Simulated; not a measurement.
# Calculated records

**Molecular dynamics of void in Rb2H4Pd (98 atoms)**

The cell holds 98 atoms: 28 Rb, 56 H and 14 Pd. Its edges and angles: a = 11.654 Å, b = 11.654 Å, c = 16.990 Å, α = 90.0°, β = 90.0°, γ = 90.0°. It derives from Rb2H4Pd (P4_2/mnm, COD entry), repeated 2×2×2. P4_2/mnm (COD entry) Rb2H4Pd (cell 5.827, 5.827, 8.495, 90, 90, 90), 2 x 2 x 2 conventional cells, the 4 Rb, 8 H, 2 Pd nearest the centre removed; not relaxed, displaced by a Gaussian of 0.02 A. Nearest the centre at fractional (0.520, 0.540, 0.507): Rb44 at 3.74 Å, Rb68 at 3.90 Å, Rb31 at 3.93 Å, Rb55 at 4.04 Å, H48 at 4.55 Å, H78 at 4.90 Å, H37 at 4.94 Å, H73 at 4.95 Å.

```
method                                                       : Kohn-Sham DFT, PBE, PAW (set soft_2), plane waves
program                                                      : unnamed code
settings of one run                                          : cutoff 420 eV, 1×1×1 k-mesh, Fermi-Dirac occupations, smearing width 0.025 eV, collinear spin, threads 4, repeats 1×1×1, starting moments on Pd and Rb, summing to 7.8 μB
cost                                                         : 3 runs, 26 min in all on 4 threads of Arm Neoverse V2, shared host (the runs of this entry)
notes                                                        : The run is spin-polarised, with a total moment of 0.00 μB a cell (absolute 2.08). One k-point samples the zone, so gaps and level spacings can miss the band edges. The program’s warnings: seeded moment not kept and xc potential rough in thin density. The run spans 0.01 ps, too short for its means to be equilibrium values. The pressure of a single frame lacks the kinetic term, about 0.14 GPa here. Sampling is at Γ alone, for a cell whose shortest periodic width is 12 Å, which is coarse for a cell with partly filled levels.
mean temperature, second half                                : 245.5 K
temperature swing, second half                               : 4.75 K
slope of the conserved energy against time, by least squares : -0.1301 meV/atom/ps
free energy per atom                                         : -1938.8792 eV/atom
density                                                      : 2.835 g/cm³
pressure                                                     : 0.7315 GPa
r.m.s. force component                                       : 0.3441 eV/Å
wall time of the 3 DFT runs                                  : 26 min
```

Over the second half of 14 fs the temperature averages 245 K with swings of 5 K r.m.s. The conserved energy stays within 0.021 meV/atom, peak to peak. The mean temperature of 245 K lies well off the 300 K of the input, so the thermostat hasn't yet brought the run to equilibrium.

[Logs are printed without paths, hosts, clocks, repeated set-up lines and the standing remarks that a program may print on its own settings, such as how far it seeks lower states.]

[Hosts, paths, dates, database ids (printed as entryN), source tags and the programs' standing remarks are cut or masked in the printed files.]
